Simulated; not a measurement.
**C (Fd-3m): Cu_i (void), q = +2**

How does the lattice of C (Fd-3m) respond to Cu_i (void) at charge +2, and which states lie at the filling edge? The model is a cell of 128 host atoms with 1 Cu put in.

Program: an electronic-structure code. Level of theory: plane-wave PAW DFT, PBEsol; relaxation and single points of a defect supercell at fixed charge in a uniform background. Results are calculated unless marked as measured.

**1. Starting point**

The cell holds 129 atoms: 128 C and 1 Cu. Its edges and angles: a = 10.052 Å, b = 10.052 Å, c = 10.052 Å, α = 60.0°, β = 60.0°, γ = 60.0°. It derives from C (space group Fd-3m). Nearest the centre at fractional (0.188, 0.688, 0.688): Cu129 at 0.00 Å, C61 at 1.54 Å, C55 at 1.54 Å, C31 at 1.54 Å, C63 at 1.54 Å, C54 at 1.78 Å, C56 at 1.78 Å, C62 at 1.78 Å. The cell carries charge +2.

Screening for the image-charge correction: ε∞ = 5.87, ε0 = 5.87, from a response run on this crystal (DFPT, PBEsol) at that run's own cell.

The cell's shortest repeat is 10.1 Å.

The total moment is held at 1 μB.

**2. Relaxation, PBEsol**

Each atom starts 0.05 Å or so off its site in a random direction: a symmetric start keeps its symmetry, and would miss off-centre moves and Jahn–Teller distortions. Forces are taken at one point at (¼, ¼, ¼). The cell holds 2 electrons fewer than the neutral one, with a uniform background that keeps it neutral on the whole. The electron count is odd, so at least one spin is unpaired; this run locks the moment at 1 μB.

qp2_M1.relax/input.yaml reads:

```yaml
crystal:
  lattice:
    - [0.0, 1.77688093, 1.77688093]
    - [1.77688093, 0.0, 1.77688093]
    - [1.77688093, 1.77688093, 0.0]
  atoms:
    - { symbol: C, position: [0.0, 0.0, 0.0] }
    - { symbol: C, position: [0.25, 0.25, 0.25] }
  supercell: [4, 4, 4]
  defects:
    - { interstitial: { symbol: Cu, position: [0.1875, 0.6875, 0.6875] } }
total_charge: 2
basis:
  ecutwfc: 420
  xc_grid: 2
hamiltonian:
  xc: pbesol
  pseudopotentials: { kind: paw, paw: { folder: soft_1 }, xc_functional: pbe }
kpoints:
  mp_grid: { grid: [1, 1, 1], shift: [0.25, 0.25, 0.25] }
magnetization:
  spin_polarized: true
  initial_magnetization: 1
  spin_locking: { lock_magnetization: hard }
scf:
  occupations: { method: fixed }
  max_iter: 60
output:
  forces: true
  charged_corrections: { epsilon: 5.87, static_epsilon: 5.87 }
relax:
  f_tol: 0.02
  max_steps: 80
  random_displacement: { amplitude: 0.05, seed: 194 }
checkpoint:
  write: "../qp2_M1.relax.run"
  compress: false
  write_wavefunctions: true
  write_every: 100000
```

The run is started by

```sh
$ dft run input.yaml --threads 4 --pin off --max-ram 7536MiB --backend cpu --events-out ev --progress --plain --runs-dir out
```

Numbers of over 12 decimals in the logs are rounded to 6 here.

The program printed:

```text
[... repeated set-up lines and file paths are left out, and long positions are rounded to six places ...]
Engine: dft, aarch64-unknown-linux-gnu
Pseudopotentials: kind: paw
Pseudopotential: C, paw, valence charge 4, recommended cutoff 420 eV (normal), soft_1/C.paw
Pseudopotential: Cu, paw, valence charge 19, recommended cutoff 420 eV (normal), soft_1/Cu.paw
Functional definition: PBEsol
  exchange = pbesol_x
  correlation = pbesol_c
Crystal: 129 atoms, lattice volume = 718.100 Å³
Basis set: ecut = 420 eV, 14163 PW (Γ), exchange–correlation on 144×144×144 points (8 copies of the dense FFT grid, shifted against one another)
Bands: 394, of which v1, the nominal top of the filled ones, is band 265 counted from 1 (264 counted from 0)
Symmetry: 1 space group operations
k-points: 1
Non-local potential: C, projectors of the file, l = 0: 2, l = 1: 2, l = 2: 1
Non-local potential: Cu, projectors of the file, l = 0: 3, l = 1: 2, l = 2: 3, l = 3: 1
PAW form: soft (Blöchl's): semilocal exchange-correlation on the pseudo side does not see the compensation charge
PAW frozen core: C, regenerated for the run's functional, and the local potential with it (the file was generated under x = pbe(κ = 0.804, μ = 0.219515), c = pbe(β = 0.066725))
PAW frozen core: Cu, regenerated for the run's functional, and the local potential with it (the file was generated under x = pbe(κ = 0.804, μ = 0.219515), c = pbe(β = 0.066725))
PAW one-centre angular grid: C, 110 points (default); XC on 64 Gauss nodes
PAW one-centre angular grid: Cu, 590 points (default); XC on 64 Gauss nodes
Initial density: superposition of atomic densities (chi_scale 0.1, normalization cell, long waves kept (reshape's long-wave potential 0.33 eV rms))
Starting moments: Σ|m| = 1 μB on 129 of 129 sites
Initial wavefunctions: pseudopotential atomic-orbital guess
Functional: x = pbesol(κ = 0.804, μ = 0.123457), c = pbesol(β = 0.046)
SCF iter   1: F=—  HF=-38196.337631 eV  |F-HF|=—  |Δ(HF+E_count)|=         —  Δρ=7.23e-2 (↑7.23e-2 ↓7.17e-2)  dr2=1.12e2  dr2_m=1.00e-2  M=1.000 μB ∫|m|=1.001 μB  β_m=0.30  ethr=3.10e-3  ⟨swp⟩=4.0  Hψ=2654  notcnv=0  defer=246
preconditioner: auto → Resta (q_TF=auto, 2.593 Å⁻¹)  ε∞=4.4  [insulator: Δε(μ)=0.097 eV  Ē_g=17.248 eV  n_scr=180 (ndim 8)  ℏωp=31.6 eV  f_vac=0.000  ε∞_Penn≈4.4]
spin=Collinear: Resta preconditioning applied to the charge; magnetization (m = ρ↑ − ρ↓) channel mixes plain (no charge-response kernel on spin).
SCF iter   2: F=—  HF=-38176.180258 eV  |F-HF|=—  |Δ(HF+E_count)|=    2.02e1  Δρ=5.16e-2 (↑5.16e-2 ↓5.11e-2)  dr2=5.64e1  dr2_m=4.66e-3  M=1.000 μB ∫|m|=1.007 μB  β_m=0.64  ethr=3.10e-3  ⟨swp⟩=2.0  Hψ=1350  notcnv=0  defer=243
SCF iter   3: F=—  HF=-38160.284632 eV  |F-HF|=—  |Δ(HF+E_count)|=    1.59e1  Δρ=2.90e-2 (↑2.88e-2 ↓2.90e-2)  dr2=1.47e1  dr2_m=1.19e-4  M=1.000 μB ∫|m|=1.039 μB  β_m=0.49  ethr=3.10e-3  ⟨swp⟩=3.0  Hψ=1536  notcnv=0  defer=247
SCF iter   4: F=—  HF=-38154.572424 eV  |F-HF|=—  |Δ(HF+E_count)|=    5.71e0  Δρ=4.12e-3 (↑4.12e-3 ↓4.11e-3)  dr2=2.70e-1  dr2_m=2.29e-4  M=1.000 μB ∫|m|=1.044 μB  β_m=0.66  ethr=2.78e-3  ⟨swp⟩=3.0  Hψ=1353  notcnv=0  defer=252
SCF iter   5: F=—  HF=-38154.630113 eV  |F-HF|=—  |Δ(HF+E_count)|=   5.77e-2  Δρ=2.43e-3 (↑2.42e-3 ↓2.43e-3)  dr2=9.10e-2  dr2_m=4.16e-6  M=1.000 μB ∫|m|=1.045 μB  β_m=0.62  ethr=5.10e-5  ⟨swp⟩=3.0  Hψ=1079  notcnv=0  defer=255
SCF iter   6: F=—  HF=-38154.635282 eV  |F-HF|=—  |Δ(HF+E_count)|=   5.17e-3  Δρ=6.70e-4 (↑6.70e-4 ↓6.54e-4)  dr2=5.77e-3  dr2_m=6.28e-6  M=1.000 μB ∫|m|=1.046 μB  β_m=0.81  ethr=1.72e-5  ⟨swp⟩=2.0  Hψ=1078  notcnv=0  defer=255
SCF iter   7: F=—  HF=-38154.637545 eV  |F-HF|=—  |Δ(HF+E_count)|=   2.26e-3  Δρ=2.26e-4 (↑2.20e-4 ↓2.26e-4)  dr2=9.94e-4  dr2_m=8.80e-8  M=1.000 μB ∫|m|=1.046 μB  β_m=0.81  ethr=1.09e-6  ⟨swp⟩=2.0  Hψ=1321  notcnv=0  defer=255
SCF iter   8: F=—  HF=-38154.637397 eV  |F-HF|=—  |Δ(HF+E_count)|=   1.48e-4  Δρ=3.20e-5 (↑3.20e-5 ↓3.16e-5)  dr2=2.16e-5  dr2_m=1.98e-8  M=1.000 μB ∫|m|=1.046 μB  β_m=0.85  ethr=1.88e-7  ⟨swp⟩=2.0  Hψ=1069  notcnv=0  defer=255
SCF iter   9: F=—  HF=-38154.637400 eV  |F-HF|=—  |Δ(HF+E_count)|=   3.26e-6  Δρ=3.19e-5 (↑3.10e-5 ↓3.19e-5)  dr2=1.69e-5  dr2_m=2.45e-9  M=1.000 μB ∫|m|=1.046 μB  β_m=0.93  ethr=1.89e-9  ⟨swp⟩=4.0  Hψ=2191  notcnv=0
SCF iter  10: F=-38154.637395 eV  HF=-38154.637399 eV  |F-HF|=4.05e-6  |Δ(HF+E_count)|=   9.24e-7  Δρ=1.75e-5 (↑1.70e-5 ↓1.75e-5)  dr2=5.40e-6  dr2_m=6.08e-10  M=1.000 μB ∫|m|=1.046 μB  ethr=1.89e-9  ⟨swp⟩=2.0  Hψ=1911  notcnv=0
SCF 1 converged in 10 iterations: F = -38154.637395 eV  dr2 = 5.40e-6
  greatest PAW one-centre occupation: 1.003 electrons in one spin orbital (limit 2), on the Cu atom at site 128 (counted from 0), in its partial waves of l = 2
relax step   1: F+E_penalty+E_count = -38154.63739529 eV  Δ(F+E_penalty+E_count) = +0.000e0 eV  max|allowed force component| = 1.363e1 eV/Å  Δτ_max = 0.0000 Å  (10 SCF iters, dr2 threshold 1.00e-5 eV, accepted)
[... the SCF cycles and remarks between the steps are left out from here to the last step ...]
relax step   2: F+E_penalty+E_count = -38167.27951576 eV  Δ(F+E_penalty+E_count) = -1.264e1 eV  max|allowed force component| = 6.526e0 eV/Å  Δτ_max = 0.1188 Å  (7 SCF iters, dr2 threshold 1.00e-4 eV, accepted)
relax step   3: F+E_penalty+E_count = -38171.42534171 eV  Δ(F+E_penalty+E_count) = -4.146e0 eV  max|allowed force component| = 4.025e-1 eV/Å  Δτ_max = 0.1404 Å  (7 SCF iters, dr2 threshold 1.00e-4 eV, accepted)
relax step   4: F+E_penalty+E_count = -38171.40481943 eV  Δ(F+E_penalty+E_count) = +2.052e-2 eV  max|allowed force component| = 5.790e-1 eV/Å  Δτ_max = 0.0419 Å  (6 SCF iters, dr2 threshold 1.01e-5 eV, rejected (line search))
relax step   5: F+E_penalty+E_count = -38171.44314844 eV  Δ(F+E_penalty+E_count) = -1.781e-2 eV  max|allowed force component| = 1.020e-1 eV/Å  Δτ_max = 0.0191 Å  (7 SCF iters, accepted)
relax step   6: F+E_penalty+E_count = -38171.44174263 eV  Δ(F+E_penalty+E_count) = +1.406e-3 eV  max|allowed force component| = 1.234e-1 eV/Å  Δτ_max = 0.0318 Å  (7 SCF iters, dr2 threshold 6.50e-7 eV, rejected (line search))
relax step   7: F+E_penalty+E_count = -38171.44625804 eV  Δ(F+E_penalty+E_count) = -3.110e-3 eV  max|allowed force component| = 6.223e-2 eV/Å  Δτ_max = 0.0138 Å  (7 SCF iters, accepted)
relax step   8: F+E_penalty+E_count = -38171.44688907 eV  Δ(F+E_penalty+E_count) = -6.310e-4 eV  max|allowed force component| = 2.697e-2 eV/Å  Δτ_max = 0.0052 Å  (6 SCF iters, accepted)
[...]
relax step  26: F+E_penalty+E_count = -38171.44800224 eV  Δ(F+E_penalty+E_count) = -2.206e-4 eV  max|allowed force component| = 3.945e-2 eV/Å  Δτ_max = 0.0087 Å  (9 SCF iters, accepted)
relax step  27: F+E_penalty+E_count = -38171.44829934 eV  Δ(F+E_penalty+E_count) = -2.971e-4 eV  max|allowed force component| = 3.622e-2 eV/Å  Δτ_max = 0.0120 Å  (6 SCF iters, dr2 threshold 1.17e-6 eV, accepted)
relax step  28: F+E_penalty+E_count = -38171.43442085 eV  Δ(F+E_penalty+E_count) = +1.388e-2 eV  max|allowed force component| = 1.766e-1 eV/Å  Δτ_max = 0.0449 Å  (7 SCF iters, dr2 threshold 1.11e-6 eV, rejected (line search))
relax step  29: F+E_penalty+E_count = -38171.44917689 eV  Δ(F+E_penalty+E_count) = -8.776e-4 eV  max|allowed force component| = 2.963e-2 eV/Å  Δτ_max = 0.0218 Å  (7 SCF iters, accepted)
relax step  30: F+E_penalty+E_count = -38171.44951626 eV  Δ(F+E_penalty+E_count) = -3.394e-4 eV  max|allowed force component| = 3.637e-2 eV/Å  Δτ_max = 0.0281 Å  (6 SCF iters, dr2 threshold 5.87e-7 eV, accepted)
relax step  31: F+E_penalty+E_count = -38171.44975295 eV  Δ(F+E_penalty+E_count) = -2.367e-4 eV  max|allowed force component| = 2.758e-2 eV/Å  Δτ_max = 0.0053 Å  (5 SCF iters, dr2 threshold 8.85e-7 eV, accepted)
relax step  32: F+E_penalty+E_count = -38171.44895215 eV  Δ(F+E_penalty+E_count) = +8.008e-4 eV  max|allowed force component| = 1.013e-1 eV/Å  Δτ_max = 0.0091 Å  (6 SCF iters, dr2 threshold 4.38e-7 eV, rejected (line search))
SCF iter   1: F=—  HF=-38171.450820 eV  |F-HF|=—  |Δ(HF+E_count)|=         —  Δρ=2.10e-4 (↑1.98e-4 ↓2.10e-4)  dr2=7.04e-4  dr2_m=6.91e-6  M=1.000 μB ∫|m|=1.046 μB  β_m=0.30  ethr=1.41e-6  ⟨swp⟩=5.0  Hψ=1486  notcnv=0  defer=255
SCF iter   2: F=—  HF=-38171.450665 eV  |F-HF|=—  |Δ(HF+E_count)|=   1.56e-4  Δρ=1.47e-4 (↑1.39e-4 ↓1.47e-4)  dr2=3.17e-4  dr2_m=3.65e-6  M=1.000 μB ∫|m|=1.046 μB  β_m=0.60  ethr=1.33e-7  ⟨swp⟩=1.0  Hψ=804  notcnv=0  defer=255
SCF iter   3: F=—  HF=-38171.450617 eV  |F-HF|=—  |Δ(HF+E_count)|=   4.76e-5  Δρ=9.15e-5 (↑8.28e-5 ↓9.15e-5)  dr2=1.38e-4  dr2_m=2.49e-7  M=1.000 μB ∫|m|=1.046 μB  β_m=0.45  ethr=5.99e-8  ⟨swp⟩=2.0  Hψ=1076  notcnv=0  defer=241
SCF iter   4: F=—  HF=-38171.450574 eV  |F-HF|=—  |Δ(HF+E_count)|=   4.27e-5  Δρ=1.54e-5 (↑1.40e-5 ↓1.54e-5)  dr2=3.35e-6  dr2_m=3.46e-8  M=1.000 μB ∫|m|=1.046 μB  β_m=0.50  ethr=2.61e-8  ⟨swp⟩=3.0  Hψ=1080  notcnv=0  defer=241
SCF iter   5: F=—  HF=-38171.449878 eV  |F-HF|=—  |Δ(HF+E_count)|=   6.96e-4  Δρ=4.23e-6 (↑3.95e-6 ↓4.23e-6)  dr2=2.32e-7  dr2_m=3.51e-9  M=1.000 μB ∫|m|=1.046 μB  β_m=0.67  ethr=6.34e-10  ⟨swp⟩=2.0  Hψ=1076  notcnv=0  defer=241
SCF iter   6: F=-38171.449878 eV  HF=-38171.449878 eV  |F-HF|=9.79e-9  |Δ(HF+E_count)|=   1.11e-8  Δρ=1.00e-6 (↑9.35e-7 ↓1.00e-6)  dr2=1.65e-8  dr2_m=1.42e-10  M=1.000 μB ∫|m|=1.046 μB  ethr=1.89e-11  ⟨swp⟩=3.0  Hψ=1852  notcnv=0
SCF 33 converged in 6 iterations: F = -38171.449878 eV  dr2 = 1.65e-8
relax step  33: F+E_penalty+E_count = -38171.44987836 eV  Δ(F+E_penalty+E_count) = -1.254e-4 eV  max|allowed force component| = 1.789e-2 eV/Å  Δτ_max = 0.0035 Å  (6 SCF iters, accepted)
NSCF: frozen V_eff on 1 k-points
the band table was solved once a step of the walk had ended and its energy, with any forces and stress, was formed, with the checks that follow a solve (3656 applications of the Hamiltonian). They found nothing against the state; [...]
SCF converged after 6 iterations
Stability checked in part: among states of this total moment the steps that led to this state did not find it unstable. No probe was made; neither looks for a lower state of another moment (fixed_total_moment; see scf.lower_state_search)
Magnetization: 1.0000 μB (265.0000 up, 264.0000 down)
Absolute magnetization: 1.0455 μB (∫|ρ↑−ρ↓|, with the PAW one-centre terms)
Spin contamination: 0.0001 ħ² per cell (⟨S²⟩ above its minimum at these occupations)
Per-site moments (μB) at R_I (Å): [(0.00422618, 0.631986), (0.00533375, 0.631352), (0.00475264, 0.633481), [... 126 left out ...]
Free energy (F): -38171.449878 eV
Harris-Foulkes:  -38171.449878 eV  (|F-HF|=9.79e-9)
Internal energy: -38171.449878 eV  (E = F + TS)
E sigma→0 (E₀):  -38171.449878 eV
Fermi energy:    13.793006 (↑ 13.793006, ↓ 13.611183) eV
--- Per-component energies (eV) ---
  E_band       = 1943.325651
  E_kinetic    = 11790.525208
  E_local      = -14089.755434  (includes V_loc(G=0)·N_el)
  E_nonlocal   = 3841.813138
  E_hartree    = 4873.879078
  E_xc         = -6133.246599
  E_vxc        = -7601.948921  (∫ρ·V_xc dr)
  E_paw        = -14080.933332  (= ΣΔE_a)
  E_vpaw       = -1745.079417  (= ΣTr[D̂ρ^β])
  E_aug_tail   = 0.003588  (compensation charges beyond the density's cutoff)
  E_ewald      = -24376.642590
  E_core_change = 2.907065  (= ΣΔE_core)
  E_smearing   = -0.000000  (= −TS)
  E_closure    = -0.000000  (closes the sum)
  E_deformation_potential = 44.349305  (in the stress; not in F)
  Σ components = -38171.449878   (vs F -38171.449878, Δ=0.00e0)
--- Forces (eV/Å), atoms counted from 1 ---
  atom   1  C     -0.00212106    -0.00139633    -0.00307896
  atom   2  C     -0.00128750     0.00117792     0.00006173
  [... 27 atoms left out ...]
  atom  30  C      0.01366947     0.00604785    -0.01121591
  atom  31  C     -0.00042906     0.00635619    -0.00468664
  atom  32  C      0.00019054     0.00478989     0.00569281
  [... 21 atoms left out ...]
  atom  54  C      0.00438165     0.00114202     0.00521237
  atom  55  C      0.01081852     0.00562571     0.00271274
  atom  56  C     -0.00326530    -0.00381226     0.00066635
  [... 4 atoms left out ...]
  atom  61  C      0.00472560    -0.00041703    -0.00820204
  atom  62  C      0.00352087     0.00533565    -0.00173476
  atom  63  C     -0.01764741    -0.01256551     0.01370024
  [... 65 atoms left out ...]
  atom 129  Cu     0.00264157    -0.01057924    -0.01788592
  max |Σ_I F_I| component: 4.09e-5 eV/Å
--- Charged-cell corrections in eV (Makov–Payne, q = +2.000 e, ε = 5.870) ---
  F (periodic)     = -38171.449878  (uncorrected; the corrections below are reported, never added to it)
  E_corr1          = +1.582420  (monopole, q²α_M/2εL)
  F Makov-Payne    = -38169.867459  (F + E_corr1; no measured alignment; for a localised charge, not one spread in a band: unchecked)
  no potential alignment in this run, which stands beside a crystal: run the host's input off dft write-host-input, and read the two finished runs by dft place-levels (neither reads a slab, a wire or a sheet, whose cell leaves a vacuum)
--- Band table (eV) ---
  k-point 0 ↑: bands = ["-100.7732", "-58.5368", "-58.4661", "-58.2099", [... 386 left out ...] "24.7292", "24.7554", "24.7866", "24.8021"]
  k-point 0 ↓: bands = ["-100.7422", "-58.4985", "-58.4318", "-58.1933", [... 386 left out ...] "24.7415", "24.7708", "24.7986", "24.8161"]
--- Relaxed structure (33 steps of the walk, 27 accepted, 0 SCFs on fresh bases) ---
  F+E_penalty+E_count = -38171.44987836 eV   max|allowed force component| = 1.789e-2 eV/Å
  atoms:
    - { symbol: C, position: [-0.000181, -0.000238, 0.000917] }
    - { symbol: C, position: [0.062453, 0.062676, 0.062045] }
    [... 27 atoms left out ...]
    - { symbol: C, position: [0.054343, 0.820964, 0.549050] }
    - { symbol: C, position: [-0.024043, 0.749854, 0.765330] }
    - { symbol: C, position: [0.052199, 0.819315, 0.826249] }
    [... 21 atoms left out ...]
    - { symbol: C, position: [0.321047, 0.555955, 0.551686] }
    - { symbol: C, position: [0.253709, 0.485923, 0.756096] }
    - { symbol: C, position: [0.319782, 0.555545, 0.821800] }
    [... 4 atoms left out ...]
    - { symbol: C, position: [0.262836, 0.752634, 0.471814] }
    - { symbol: C, position: [0.325716, 0.821445, 0.548362] }
    - { symbol: C, position: [0.258545, 0.749936, 0.766416] }
    [... 65 atoms left out ...]
    - { symbol: Cu, position: [0.183571, 0.706671, 0.677682] }
```

It took 16 min on 4 threads of Arm Neoverse V1, shared host; peak memory 3.4 GiB.

Step by step (22 of 33):

```tsv
step	energy less that of the first step (eV)	largest force component (eV/Å)
1	0.0000	13.6331
3	-16.7879	0.4025
4	-16.7674	0.5790
6	-16.8043	0.1234
7	-16.8089	0.0622
9	-16.7873	0.1477
10	-16.8096	0.0137
12	-16.8097	0.0043
13	-16.8097	0.0051
15	-16.8097	0.0072
16	-16.8097	0.0064
18	-16.8097	0.0047
19	-16.8097	0.0098
21	-16.8098	0.0222
22	-16.8098	0.0595
24	-16.8104	0.0387
25	-16.7451	0.8894
27	-16.8109	0.0362
28	-16.7970	0.1766
30	-16.8121	0.0364
31	-16.8124	0.0276
33	-16.8125	0.0179
```

Relaxation steps 4, 6, 9, 25, 28, 32 were tried and not accepted.

The atoms that moved most (Å, from the sites as typed, ahead of the random displacement, the mean shift of all atoms taken out):

```tsv
atom	dx	dy	dz	length
C61	-0.179	-0.110	0.111	0.238
C63	0.118	0.177	0.061	0.221
C31	0.110	-0.063	-0.171	0.213
C62	-0.035	-0.007	0.158	0.162
Cu129	0.069	-0.098	0.109	0.162
C30	-0.033	-0.154	0.003	0.158
C32	0.148	0.024	-0.024	0.152
C54	-0.121	-0.017	0.015	0.123
```

The largest force component ends at 0.0179 eV/Å, within the tolerance of 0.02 eV/Å. The energy fell by 16.81 eV, counted from the randomly displaced start.

Neighbours of Cu129 at the end:

```tsv
atom	distance (Å)
C61	1.701
C63	1.715
C31	1.720
C55	1.812
C62	1.831
C30	1.839
C32	1.865
C54	1.971
C56	1.996
C24	2.005
```

(Continued in part 2 of 2.)

[Logs are printed without paths, hosts, clocks, repeated set-up lines and the standing remarks that a program may print on its own settings, such as how far it seeks lower states.]

[Hosts, paths, dates, database ids (printed as entryN), source tags and the programs' standing remarks are cut or masked in the printed files.]

[A defect's name tells the site on which it was built; relaxed atoms can leave that site.]

[For some hosts the program warned that the k-mesh of the response run may be too coarse for force constants and the static dielectric constant; such warnings are not shown here.]
